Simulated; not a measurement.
# From PBE to G0W0: BiOCl (P4/nmm), part 2 of 3

Aim: the quasiparticle gap of BiOCl (P4/nmm), starting from PBE.

PBE, then G0W0 on it, plane waves, PAW. Known limits of the many-body steps: finite bands, screening cutoff and k mesh; no spin-orbit coupling in G0W0.

So far. Step 2 (The PBE band structure): Over mesh and path the gap is 2.631 eV, from k = (0.000, 0.400, 0.500) to k = (0.000, 0.000, 0.500). The least direct gap found is 3.021 eV, at k = (0.000, 0.000, 0.500). On the 6×6×4 mesh alone the same run gives 2.680 eV, so that mesh misses an edge of PBE: 2.680 − 2.631 = +0.049 eV. The pressure in this cell is 4 GPa; the cell is kept.

## (3) The quasiparticle correction

G0W0 replaces the xc potential by a self-energy built once from the orbitals of the start. Levels are corrected in the window of bands that the input names, at points of the mesh.

This step: G0W0 on PBE, plane waves, PAW.

The input, input.yaml:

```yaml
crystal:
  lattice:
    - [3.88551, 0.0, 0.0]
    - [0.0, 3.88551, 0.0]
    - [0.0, 0.0, 7.3489]
  atoms:
    - { symbol: Bi, position: [0.5, 0.0, 0.32904] }
    - { symbol: Bi, position: [0.0, 0.5, 0.67096] }
    - { symbol: Cl, position: [0.0, 0.5, 0.1472] }
    - { symbol: Cl, position: [0.5, 0.0, 0.8528] }
    - { symbol: O, position: [0.0, 0.0, 0.5] }
    - { symbol: O, position: [0.5, 0.5, 0.5] }
kpoints:
  mp_grid: { grid: [4, 4, 2] }
hamiltonian:
  xc: pbe
scf:
  occupations: { method: fixed }
gw:
  n_empty_bands: 712
  ecut_chi: 200.0
  qp_bands: [v2, c2]
  qp_kpoints: band_edges
  screening: { model: contour_deformation }
```

The run is started by

```
> dft run input.yaml --threads 3 --pin off --max-ram 64512MiB --backend cuda --events-out ev --progress --plain --runs-dir out --devices 1 --max-vram 24GiB  # rebuilt from the run's record
```

Numbers of over 12 decimals in the logs are rounded to 6 here.

The log of the run:

```text
GPUs: using 1 of 1 available (devices: 1).
[...]
GPU FFT provider: cuFFT
GPU libraries: cuBLAS 13.8.1, cuFFT 12.4.0, cuSOLVER 12.3.2
Crystal: 6 atoms, lattice volume = 110.948 Å³
Basis set: ecut = 420 eV, 2177 PW (Γ)
Bands: 34, of which v1, the nominal top of the filled ones, is band 28 counted from 1 (27 counted from 0)
Symmetry: 16 space group operations
[...]
k-points: 12 of 32
[...]
GPU buffer pool allocated for 36450 grid points (all kernels)
[...]
SCF iter   1: F=—  HF=-28089.399727 eV  |F-HF|=—  |Δ(HF+E_count)|=         —  Δρ=1.42e-3  dr2=1.47e-3  ethr=1.77e-3  ⟨swp⟩=5.0  Hψ=1545  notcnv=0  defer=47
[...]
SCF iter   6: F=-28089.400458 eV  HF=-28089.400458 eV  |F-HF|=3.10e-8  |Δ(HF+E_count)|=   6.29e-7  Δρ=6.11e-6  dr2=2.51e-8  ethr=1.79e-10  ⟨swp⟩=9.2  Hψ=1635  notcnv=0
SCF 1 converged in 6 iterations: F = -28089.400458 eV  dr2 = 2.51e-8
[...]
NSCF: frozen V_eff on 12 k-points
the band table was solved once the SCF had ended and its energy, with any forces and stress, was formed, with the checks that follow a solve (1614 applications of the Hamiltonian). They found nothing against the state; the energy, forces and stress were not computed again (output.eigenvalues in the input reference)
[...]
G₀W₀ screening: q 1/12
[... further progress lines ...]
SCF converged after 6 iterations
Free energy (F): -28089.400458 eV
[...]
Internal energy: -28089.400458 eV  (E = F + TS)
E sigma→0 (E₀):  -28089.400458 eV
Fermi energy:    7.855748 eV
[...]
--- Band table (eV; the first three rows and the last of 12) ---
  k-point 0: bands = [... 24 lower, 6.8671, 6.8671, 6.9540, 7.1891, 11.0669, 11.7666, 13.3116, 13.3116, ... 2 higher]
  k-point 1: bands = [... 24 lower, 7.1252, 7.1252, 7.5311, 7.5550, 10.5742, 10.9879, 13.3304, 13.3304, ... 2 higher]
  k-point 2: bands = [... 24 lower, 6.8721, 7.3780, 7.5722, 7.6281, 12.3154, 12.6715, 12.7969, 13.0129, ... 2 higher]
  k-point 11: bands = [... 24 lower, 6.5172, 6.5172, 7.2835, 7.2835, 12.4544, 12.4544, 14.0456, 14.0456, ... 2 higher]
--- G₀W₀: contour deformation, 6 samples at zero and on the imaginary axis and 1 off it, 32 q-points, 712 empty bands' worth ---
  eigenvalues of the whole cell's RPA ε∞ on this k-mesh (on a slab, of 1 + 4πα/V) = 4.9651, 6.2464, 6.2464; static W/v taken at q = 0 is 0.172801
  bands read: the sum over 740 bands ends inside a degenerate multiplet in 1 slot, whose members it reads at an even weight; the widest, k=1: bands 740 to 741 (counted from 1) at 1/2 each
  gw.qp_kpoints: band_edges: 12 of 12 stored k-points solved, in 2 passes; an edge of the gap read off the rows below is read off those points alone
    ik  band        ε_KS         Σx   Σc(E_QP)       V_xc       Z   E_QP_lin       E_QP  E_QP is
     0    27      6.9540   -21.0511     3.1903   -16.8990  0.7445     5.9752     5.9924  root
     0    28      7.1891   -22.1097     2.8007   -18.4948  0.7521     6.3648     6.3749  root
     0    29     11.0669   -10.7773    -3.8519   -14.8654  0.8090    11.3036    11.3031  root
     0    30     11.7666   -10.7352    -3.8606   -14.8328  0.8026    12.0042    12.0036  root
     1    27      7.5311   -21.1959     2.6691   -17.4406  0.7538     6.4247     6.4449  root
     1    28      7.5550   -23.7797     3.3683   -19.7246  0.7426     6.8613     6.8683  root
     1    29     10.5742    -9.7900    -3.6759   -13.6576  0.8139    10.7662    10.7658  root
     1    30     10.9879    -9.4308    -3.9924   -13.6020  0.8164    11.1671    11.1667  root
     2    27      7.5722   -22.6082     2.6875   -19.1545  0.7541     6.7978     6.8060  root
     2    28      7.6281   -21.9395     2.7682   -18.2408  0.7523     6.6841     6.6976  root
     2    29     12.3154   -11.3337    -3.8970   -15.5968  0.7944    12.6829    12.6815  root
     2    30     12.6715   -10.7963    -4.1512   -15.2949  0.7946    13.0205    13.0191  root
     3    27      7.3507   -21.6117     2.8495   -17.7712  0.7507     6.3430     6.3597  root
     3    28      7.7849   -22.9612     2.7112   -19.4941  0.7533     7.0213     7.0291  root
     3    29     12.0314   -11.4502    -3.7782   -15.5800  0.7948    12.3843    12.3831  root
     3    30     12.3302   -10.9708    -4.0177   -15.3104  0.7969    12.6531    12.6520  root
     4    27      7.8545   -22.1579     2.4115   -18.8952  0.7591     6.9934     7.0033  root
     4    28      7.8545   -22.1579     2.4115   -18.8952  0.7591     6.9934     7.0033  root
     4    29     12.5699   -11.1775    -3.8591   -15.3895  0.7936    12.9241    12.9228  root
     4    30     12.5699   -11.1775    -3.8591   -15.3895  0.7936    12.9241    12.9228  root
     5    27      7.8557   -21.9777     2.4663   -18.6357  0.7583     6.9692     6.9800  root
     5    28      7.8557   -21.9777     2.4663   -18.6357  0.7583     6.9692     6.9800  root
     5    29     12.3737   -10.8286    -3.8372   -14.9870  0.7977    12.6960    12.6950  root
     5    30     12.3737   -10.8286    -3.8372   -14.9870  0.7977    12.6960    12.6950  root
     6    27      7.4125   -21.4443     2.6663   -17.8277  0.7540     6.4479     6.4623  root
     6    28      7.5504   -22.0943     2.5315   -18.6652  0.7568     6.6409     6.6528  root
     6    29     11.9291   -10.9142    -3.9116   -15.1134  0.8053    12.2176    12.2168  root
     6    30     13.0367   -10.8706    -4.2207   -15.5035  0.7914    13.4509    13.4489  root
     7    27      7.3286   -21.3910     2.5715   -17.8609  0.7560     6.3554     6.3701  root
     7    28      7.5797   -21.8328     2.6617   -18.2342  0.7537     6.6293     6.6428  root
     7    29     11.4507   -10.4357    -3.8350   -14.5377  0.8095    11.7184    11.7177  root
     7    30     12.8272   -10.4644    -4.2149   -15.0605  0.7961    13.2101    13.2084  root
     8    27      7.2344   -22.3228     3.0949   -18.3330  0.7467     6.3263     6.3395  root
     8    28      7.2344   -22.3228     3.0949   -18.3330  0.7467     6.3263     6.3395  root
     8    29     12.5378   -11.7854    -3.9224   -16.0804  0.7939    12.9118    12.9104  root
     8    30     12.5378   -11.7854    -3.9224   -16.0804  0.7939    12.9118    12.9104  root
     9    27      7.2695   -21.2473     2.8936   -17.3593  0.7502     6.2584     6.2753  root
     9    28      7.2695   -21.2473     2.8936   -17.3593  0.7502     6.2584     6.2753  root
     9    29     12.0649   -11.5541    -3.7599   -15.6511  0.7979    12.4030    12.4020  root
     9    30     12.0649   -11.5541    -3.7599   -15.6511  0.7979    12.4030    12.4020  root
    10    27      7.2832   -26.2003     4.4321   -21.2746  0.7253     6.7859     6.7896  root
    10    28      7.2832   -26.2003     4.4321   -21.2746  0.7253     6.7859     6.7896  root
    10    29     12.0685   -10.7866    -3.8989   -15.0026  0.8035    12.3865    12.3855  root
    10    30     12.0685   -10.7866    -3.8989   -15.0026  0.8035    12.3865    12.3855  root
    11    27      7.2835   -26.1965     4.4287   -21.2742  0.7253     6.7861     6.7899  root
    11    28      7.2835   -26.1965     4.4287   -21.2742  0.7253     6.7861     6.7899  root
    11    29     12.4544   -12.0627    -3.9015   -16.3041  0.7943    12.7954    12.7943  root
    11    30     12.4544   -12.0627    -3.9015   -16.3041  0.7943    12.7954    12.7943  root
```

The job ended after 17 s (1 × NVIDIA H100 80GB HBM3 (shared by 3 runs) with 3 threads of AMD EPYC 7R13 (Zen 3), shared host; peak memory 2.4 GiB; 33 s of CPU time).

This step gave:

```
bands summed                                    : 740
RPA ε∞ on this mesh (eigenvalues)               : 4.965, 6.246, 6.246
plane waves in the screening matrix             : 741
q-points in the mesh                            : 32
G0W0 gap over the corrected points              : 3.737 eV
k of the valence top                            : 0, 0.25, -0.5
k of the conduction bottom                      : 0, 0, -0.5
starting gap on the mesh                        : 2.718 eV
Z at the valence top                            : 0.7533
Z at the conduction bottom                      : 0.8139
least direct G0W0 gap over the corrected points : 3.898 eV
```

Over all 12 irreducible mesh points the G0W0 gap is 3.737 eV, from k = (0.000, 0.250, -0.500) to k = (0.000, 0.000, -0.500). The PBE gap of this run on the mesh is 2.718 eV. Other states bound it: the two that bound the G0W0 gap lie 2.789 eV apart in PBE, so state for state the correction is 3.737 − 2.789 = +0.948 eV, while gap against gap it is 3.737 − 2.718 = +1.019 eV. The start of this run differs from the step before in mesh (6×6×4 and 4×4×2).

Labels follow the order of the start: v1 is the top filled band, c1 the lowest empty one; levels that stay degenerate share a row, the window can cut a multiplet, doubted levels are not marked in this list, bands outside the window were not corrected, and the list may be a part of the corrected levels. The levels before and after the correction (eV, zero at the valence-band top of each column):

```
           conduction bottom  valence top
Kohn-Sham               2.72         0.00
     G0W0               3.74         0.00
```

```
                      level  occupation  energy (eV)
Kohn-Sham     (0 0 -0.5) v2           2       -0.325
Kohn-Sham     (0 0 -0.5) v1           2       -0.301
Kohn-Sham     (0 0 -0.5) c1           0        2.718
Kohn-Sham     (0 0 -0.5) c2           0        3.132
Kohn-Sham  (0 0.25 -0.5) v2           2       -0.505
Kohn-Sham  (0 0.25 -0.5) v1           2       -0.071
Kohn-Sham  (0 0.25 -0.5) c1           0        4.176
Kohn-Sham  (0 0.25 -0.5) c2           0        4.474
     G0W0     (0 0 -0.5) v2           2       -0.584
     G0W0     (0 0 -0.5) v1           2       -0.161
     G0W0     (0 0 -0.5) c1           0        3.737
     G0W0     (0 0 -0.5) c2           0        4.138
     G0W0  (0 0.25 -0.5) v2           2       -0.669
     G0W0  (0 0.25 -0.5) v1           2        0.000
     G0W0  (0 0.25 -0.5) c1           0        5.354
     G0W0  (0 0.25 -0.5) c2           0        5.623
```

The parts of the quasiparticle energy for the two states that bound the G0W0 gap, in eV on the run's own scale (QP = start + Σx + Σc − Vxc, with Σc at the quasiparticle energy):

```
             edge                       k  band   start       Σx      Σc      Vxc      Z      QP
      valence top  (0.000, 0.250, -0.500)    28   7.785  −22.961   2.711  −19.494  0.753   7.029
conduction bottom  (0.000, 0.000, -0.500)    29  10.574   −9.790  −3.676  −13.658  0.814  10.766
```

(Continued in part 3 of 3.)

[Paths, hosts, dates, memory and timing lines, banners, echoed tables and standing remarks are left out of the program output.]

[Logs are printed without paths, hosts, clocks, repeated set-up lines and the standing remarks that a program may print on its own settings, such as how far it seeks lower states.]

[Runs of the session that timed out or met a known fault of the program may be left out.]

[Cells called generated may have been cut or substituted from an entry of the Crystallography Open Database or the Materials Project.]

[Hosts, paths, dates, database ids (printed as entryN), source tags and the programs' standing remarks are cut or masked in the printed files.]

[Where an RPA ε∞ is given, it is that of the G0W0 mesh and is not shown converged in it. Names of k-points follow the symmetry that the program found, which can be lower than the space group named. Band edges on a path are those of the sampled points; other points can move an edge, and change direct to indirect where valleys lie close.]

[Hybrid gaps are those of their k-mesh and are not shown converged in it.]
